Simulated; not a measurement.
# Charge state −1 of I_O in CaO (Fm-3m), part 2 of 2

Aim: the structure, spin and electronic states of I_O in CaO (Fm-3m) with charge −1. The model is a cell of 54 host atoms with 1 O taken out and 1 I put in.

Plane-wave PAW DFT, r2SCAN; relaxation and single points of a defect supercell at fixed charge in a uniform background.

So far: The structure; Relaxation, r2SCAN.

**3. Single point**

Level of this step: plane-wave PAW DFT, r2SCAN; single point of a charged defect supercell on the structure relaxed with r2SCAN; PAW set soft_1.

The relaxed structure is kept and the sampling changed to a 2×2×2 shifted mesh. This run also reports how far each state near the gap is spread, and the spin density at the nuclei.

The sampling is now a 2×2×2 shifted mesh.

The input, qm1_M2.point/input.yaml:

```yaml
crystal:
  checkpoint: "../qm1_M2.relax.run"
  host: checkpoint
total_charge: -1
basis:
  ecutwfc: 500
  xc_grid: 2
hamiltonian:
  xc: r2scan
  pseudopotentials: { kind: paw, paw: { folder: soft_1 } }
kpoints:
  mp_grid: { grid: [2, 2, 2], shift: [0.5, 0.5, 0.5] }
magnetization:
  spin_polarized: true
  initial_magnetization: 2
  spin_locking: { lock_magnetization: hard }
scf:
  occupations: { method: fermi_dirac, width: 0.01 }
  max_iter: 60
output:
  forces: true
  eigenvalues: true
  charged_corrections:
    epsilon: 3.85
    static_epsilon: 16.67
    defect_position: [0.5, 0.5, 0.5]
  eigenstates: { localisation: true }
  populations: true
  efg: {}
checkpoint:
  read: "../qm1_M2.relax.run"
  write: "../qm1_M2.point.run"
  compress: false
  write_wavefunctions: false
  write_every: 100000
```

The run is started by

```bash
$ dft run input.yaml --threads 4 --pin off --max-ram 15073MiB --backend cpu --events-out ev --progress --plain --runs-dir out
```

Numbers of over 12 decimals in the logs are rounded to 6 here.

What it wrote:

```text
[...]
crystal.checkpoint: the structure is that of <dir>, a `relax` run, at its step 6: its result, under r2scan at a charge of -1 e; 54 atoms read, 0 with a starting moment; crystal.structure_sha256 for this input is
I: output.efg is read without spin–orbit coupling, which moves field gradients at and beside such atoms by some per cent and up to a factor of two; PAW files take it under magnetization.noncollinear and magnetization.spin_orbit
[...]
Crystal: 54 atoms, lattice volume = 744.345 Å³
Basis set: ecut = 500 eV, 18883 PW (Γ), exchange–correlation on 150×150×150 points (8 copies of the dense FFT grid, shifted against one another)
Bands: 277, of which v1, the nominal top of the filled ones, is band 222 counted from 1 (221 counted from 0)
Symmetry: 1 space group operations
[...]
k-points: 4 of 8 (time reversal used)
[...]
Stability of the state it starts from, as read at its close in the collinear treatment: not read, because the mixer in use, unlike msr1, does not test its closes by its own steps (another_mixer); its run was given moments
Starting moments: Σ|m| = 2 μB on 54 of 54 sites; this step starts from the density that it was given
[...]
SCF iter  10: F=-71580.382567 eV  HF=-71580.382567 eV  |F-HF|=4.22e-9  |Δ(HF+E_count)|=   7.22e-9  Δρ=7.51e-7 (↑7.30e-7 ↓7.51e-7)  dr2=6.69e-9  dr2_τ=2.92e-10  dr2_m=5.91e-11  M=2.000 μB ∫|m|=2.209 μB  ethr=5.07e-12  ⟨swp⟩=3.0  Hψ=4502  notcnv=0
SCF 1 converged in 10 iterations: F = -71580.382567 eV  dr2 = 6.69e-9
[...]
this state was not tested for a lower state beside it, because the mixer in use, unlike msr1, does not test its closes by its own steps (another_mixer; see scf.mixing.algorithm and scf.lower_state_search)
SCF converged after 10 iterations
Magnetization: 2.0000 μB (223.0000 up, 221.0000 down)
Absolute magnetization: 2.2140 μB (∫|ρ↑−ρ↓|, with the PAW one-centre terms)
[...]
Per-site moments (μB) at R_I (Å): [(0.017232, 0.954796), (-0.00174824, 0.988960), (0.027735, 0.975829), [... 51 left out ...]
Free energy (F): -71580.382567 eV
[...]
Internal energy: -71580.379540 eV  (E = F + TS)
E sigma→0 (E₀):  -71580.381054 eV
Entropy (-TS):   -0.003027 eV (-0.056 meV/atom)
Fermi energy:    12.521923 (↑ 12.801427, ↓ 10.021209) eV
[...]
--- Forces (eV/Å), atoms counted from 1 ---
  atom   1  Ca     0.00054103    -0.00114934     0.00216029
  atom   2  O      0.00438623    -0.00221581    -0.00192436
  [... 19 atoms left out ...]
  atom  22  O     -0.03724762     0.08746402    -0.04195273
  [... 1 atom left out ...]
  atom  24  O     -0.00016911     0.01372362    -0.01460792
  [... 3 atoms left out ...]
  atom  28  I      0.01105100    -0.00300235    -0.00875793
  atom  29  Ca    -0.03861561    -0.03839909     0.08379877
  [... 3 atoms left out ...]
  atom  33  Ca    -0.03320634     0.07903799    -0.03824861
  [... 1 atom left out ...]
  atom  35  Ca    -0.07860223     0.03199323     0.03928288
  [... 4 atoms left out ...]
  atom  40  O     -0.01186073     0.01346838    -0.00506469
  [... 4 atoms left out ...]
  atom  45  Ca     0.07198223    -0.03829019    -0.04073827
  [... 1 atom left out ...]
  atom  47  Ca     0.03584982    -0.08129476     0.03710734
  [... 3 atoms left out ...]
  atom  51  Ca     0.04064410     0.03411894    -0.07321629
  [... 3 atoms left out ...]
  max |Σ_I F_I| component: 6.87e-2 eV/Å
--- PAW observables at the nuclei: V_zz in 10²¹ V/m², potentials from the cell's mean, atoms counted from 1 ---
  [... 42 lines on atoms farther from the defect left out ...]
  atom  22  O  V_zz =    +0.706744   η = 0.4686   by run symmetry: allowed
            electrostatic potential = -625.302184 V   contact ρ = 2155.228467 e/Å³   contact ρ_s (e/Å³): all electrons -0.011309, valence -0.018469
  [... 2 lines on atoms farther from the defect left out ...]
  atom  24  O  V_zz =    +0.614095   η = 0.5888   by run symmetry: allowed
[...]
atom  28  I  V_zz =    -0.547954   η = 0.0590   by run symmetry: allowed
[...]
atom  29  Ca V_zz =    -2.830923   η = 0.0284   by run symmetry: allowed
[...]
atom  33  Ca V_zz =    -2.832777   η = 0.0257   by run symmetry: allowed
[...]
atom  35  Ca V_zz =    -2.828100   η = 0.0305   by run symmetry: allowed
[...]
atom  40  O  V_zz =    +0.612469   η = 0.5984   by run symmetry: allowed
[...]
atom  45  Ca V_zz =    -2.842900   η = 0.0288   by run symmetry: allowed
[...]
atom  47  Ca V_zz =    -2.843787   η = 0.0253   by run symmetry: allowed
[...]
atom  51  Ca V_zz =    -2.826490   η = 0.0280   by run symmetry: allowed
[...]
--- Charged-cell corrections in eV (Makov–Payne, q = -1.000 e, ε = 3.850 of the electrons, 16.670 with the ions) ---
[...]
E_corr1          = +0.595995  (monopole, q²α_M/2εL)
  F Makov-Payne    = n/a  (the rows are of the electrons' constant alone; dft place-levels tells what screens the charge)
[...]
--- Band table (eV; the first three rows and the last of 8) ---
[...]
[... further k-points left out ...]
--- Löwdin populations: 54 sites ---
  site symbol       q [e]    m [muB]
     0     Ca      8.3194     0.0012
     1      O      7.3643    -0.0035
  [... 19 atoms left out ...]
    21      O      7.3635    -0.0032
  [... 1 atom left out ...]
    23      O      7.3641    -0.0041
  [... 3 atoms left out ...]
    27      I     17.5298    -0.0039
    28     Ca      8.3329     0.0022
  [... 3 atoms left out ...]
    32     Ca      8.3329     0.0022
  [... 1 atom left out ...]
    34     Ca      8.3329     0.0022
  [... 4 atoms left out ...]
    39      O      7.3641    -0.0041
  [... 4 atoms left out ...]
    44     Ca      8.3329     0.0022
  [... 1 atom left out ...]
    46     Ca      8.3329     0.0022
  [... 3 atoms left out ...]
    50     Ca      8.3329     0.0022
  [... 3 atoms left out ...]
  spilling = 0.022340 (of n_electrons = 444.000000)
```

It took 5.2 min on 4 threads of Intel Xeon Platinum 8259CL at 2.50GHz (Skylake/Cascade Lake), shared host; peak memory 5.5 GiB.

Under r2SCAN at a 2×2×2 shifted mesh the largest force component on this structure is 0.09 eV/Å.

States next to the filling edge at the first k-point, on the run's own zero (eigenstates.tsv). The participation number counts the atoms that a state is spread over, of 54; bands count from 0.

```
spin  band  energy (eV)  occupation  participation  largest share on  share
down   215        7.503        1.00           23.7                O2   0.08
down   216        7.524        1.00           26.1                O2   0.06
down   217        7.525        1.00           26.2                O2   0.06
down   218        7.659        1.00           27.3               O10   0.05
down   219        7.804        1.00           27.4               O44   0.06
down   220        7.804        1.00           27.3               O40   0.06
down   221       12.437        0.00           45.4              Ca29   0.03
down   222       12.437        0.00           45.4              Ca35   0.03
down   223       12.563        0.00           42.9               I28   0.04
down   224       12.880        0.00           43.6              Ca29   0.04
down   225       12.880        0.00           43.6              Ca45   0.04
  up   220        7.806        1.00           27.3               O40   0.06
  up   221       12.334        1.00           45.2              Ca29   0.03
  up   222       12.334        1.00           45.2              Ca35   0.03
  up   223       12.467        1.00           42.1               I28   0.05
  up   224       12.777        0.92           43.6              Ca29   0.04
  up   225       12.778        0.92           43.6              Ca45   0.04
  up   226       13.087        0.00           43.7              Ca49   0.03
  up   227       13.450        0.00           46.2              Ca33   0.03
  up   228       13.450        0.00           46.2              Ca35   0.03
  up   229       13.476        0.00           47.8              Ca11   0.03
  up   230       13.729        0.00           52.1              Ca29   0.02
```

Valence electrons by atom (Löwdin), nearest atoms first, with the excess over far atoms of the same element, which can also hold differences between inequivalent host sites (the log counts sites from 0):

```
atom  distance from the centre (Å)  electrons  excess
 I28                          0.01     17.530       -
Ca47                          2.70      8.333   0.001
Ca29                          2.70      8.333   0.001
Ca45                          2.71      8.333   0.001
Ca35                          2.71      8.333   0.001
Ca51                          2.72      8.333   0.001
Ca33                          2.72      8.333   0.001
 O24                          3.41      7.364  -0.005
```

The atoms' spheres hold 0.68 of the 2 μB, none over 0.04 μB.

Isotropic hyperfine couplings from the contact spin densities (Fermi contact term with core polarisation, no dipolar part), the largest:

```
atom  isotope  distance from the centre (Å)  contact spin density (e/Å³)  A (MHz)
 I28     127I                          0.01                       -0.887    -59.2
Ca45     43Ca                          2.71                      -0.0846      1.9
Ca35     43Ca                          2.71                      -0.0846      1.9
Ca51     43Ca                          2.72                      -0.0844      1.9
Ca29     43Ca                          2.70                      -0.0844      1.9
Ca47     43Ca                          2.70                      -0.0844      1.9
Ca33     43Ca                          2.72                      -0.0843      1.9
 Ca7     43Ca                          5.35                      -0.0653      1.5
Ca13     43Ca                          5.36                      -0.0653      1.5
Ca19     43Ca                          5.35                      -0.0652      1.5
```

From the caveats of place-levels on the r2SCAN run of this state at a 2×2×2 shifted mesh, each cut to its opening words:

- charge −1 (2 μB): it parts from the run at its places by a charge that spreads by about 3.3 Å along one vector (1.4 Å or more is wide), by its potential at epsilon 3.85, taken [...]
- charge −1 (2 μB): its alignment with the host at atomic sites is doubtful: the cell is too small to show whether the defect's potential has decayed: take a larger one
- charge −1 (2 μB): its moments are held at its close (magnetization.spin_locking), by a field of 0.280 eV a Bohr magneton, and its energy and levels are of the state that this [...]
- charge −1 (2 μB): flagged: stability check not made

**4. Results**

```yaml
charge: −1
total_moment: 2.00 μB, locked in the input
energy_over_the_lowest_state_of_this_charge_uncorrected: 0.33 eV
energy_gained_in_the_first_finished_relaxation_of_this_state_as_set_up: 6.25 eV, from the randomly displaced start
largest_displacement_from_the_ideal_sites: 0.31 Å
neighbours_of_i28: Ca 2.71, Ca 2.71, Ca 2.71, Ca 2.71, Ca 2.71, Ca 2.71 Å
move_of_i28_off_its_site: 0.00 Å
states_at_the_filling_edge: filled in part
```

In words: At charge −1 the cell relaxes by 6.25 eV from its start (a figure that depends in part on that start) in its first finished relaxation; after the last one (r2SCAN) atoms stand up to 0.31 Å from the ideal sites. place-levels (r2SCAN) holds charge −1 at 0 μB (lowest) and 2 μB (0.34 eV over the lowest), and puts (0/−1) at 4.24 eV (with band filling) above the valence top, with a gap of 4.20 eV. Another run of this charge, with another spin or start, lies 0.33 eV lower under r2SCAN at a 2×2×2 shifted mesh, so this is not the ground state. The energy fell by 6.252 eV from the randomly displaced start; against the sites as typed, Ca29 ends farthest off, by 0.31 Å, once the mean shift is taken out. Under r2SCAN at a 2×2×2 shifted mesh, some levels at the filling edge are filled in part, under a smearing of 0.01 eV. Under r2SCAN the spin or a carrier reads as spread out; as far as it is, those hyperfine couplings shrink as the cell grows and aren't those of a centre alone. Limits: r2SCAN makes the gap too small and tends to spread out bound carriers; spin–orbit coupling, which can matter with heavy atoms, is left out.

[Logs are printed without paths, hosts, clocks, repeated set-up lines and the standing remarks that a program may print on its own settings, such as how far it seeks lower states.]

[Hosts, paths, dates, database ids (printed as entryN), source tags and the programs' standing remarks are cut or masked in the printed files.]

[A defect's name tells the site on which it was built; relaxed atoms can leave that site.]

[For some hosts the program warned that the k-mesh of the response run may be too coarse for force constants and the static dielectric constant; such warnings are not shown here.]
